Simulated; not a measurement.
The system is BAs, space group F-43m.

```
B As
1.0
     0.00000    2.36604    2.36604
     2.36604    0.00000    2.36604
     2.36604    2.36604    0.00000
B As
1 1
Direct
  0.00000 0.00000 0.00000
  0.25000 0.25000 0.25000
```

Level of theory: DFT LDA, scalar-relativistic, plane waves, PAW. Settings: cutoff 420 eV, 8×8×8 k-mesh, fixed occupations, third order supercell 4×4×4, pair cutoff 5.307 Å, distances inside cutoff 5, atoms in the supercell 128, q-mesh of the transport sums 23×23×23, isotopes natural, dipole term asked on, 4×4×4 supercell. The conductivities include the coherence part between close branches; the shares for grains, isotopes, branches and paths are of the relaxation-time populations alone. Cubic couplings among atoms farther apart than the pair cutoff are dropped, and neither the cutoff nor the q-mesh was shown to be converged here.

No LO-TO term.

**Question.** Predict the vibrational modes at Γ.

2 atoms give 6 modes, of which three are translations at zero and 3 are optical. In the optical mode the centre of mass rests, so B takes the share M(As)/(M(B) + M(As)) = 87 % of the kinetic energy. The highest mode in this list at Γ lies at 700.3 cm⁻¹.

No LO-TO term. Modes at Γ, with each element's share of the kinetic energy:

```
mode  frequency (cm⁻¹)  symmetry  B %  As %
   1               0.0        T2   13    87
   2               0.0        T2   13    87
   3               0.0        T2   13    87
   4             700.3        T2   87    13
   5             700.3        T2   87    13
   6             700.3        T2   87    13
```

Displacements in mode 4 (700.3 cm⁻¹), the largest set to 1:
```
B1   0.00  1.00  0.54
As2  0.00 -0.14 -0.08
```

Wall times in the study that this comes from, which may hold more runs than are used here (LDA, BAs, cutoff 420 eV), all on 1 × NVIDIA GB200 with 18 threads of Arm Neoverse V2, shared host:

| run | atoms | k-mesh | supercell | third-order supercell | dense mesh | wall time |
| --- | --- | --- | --- | --- | --- | --- |
| SCF | 2 | 6×6×6 | – | – | – | 1.3 s |
| cell relaxation | 2 | 10×10×10 | – | – | – | 2.5 s |
| cell relaxation | 2 | 12×12×12 | – | – | – | 2.1 s |
| finite-displacement phonons and thermal conductivity | 2 in the unit cell | 8×8×8 | 4×4×4 | 4×4×4 | 23×23×23 | 5.4 min |

[Logs are printed without paths, hosts, clocks, repeated set-up lines and the standing remarks that a program may print on its own settings, such as how far it seeks lower states.]

[Hosts, paths, dates, database ids (printed as entryN), source tags and the programs' standing remarks are cut or masked in the printed files.]

[A step with changed settings may run another functional than the one named; its input shows which.]
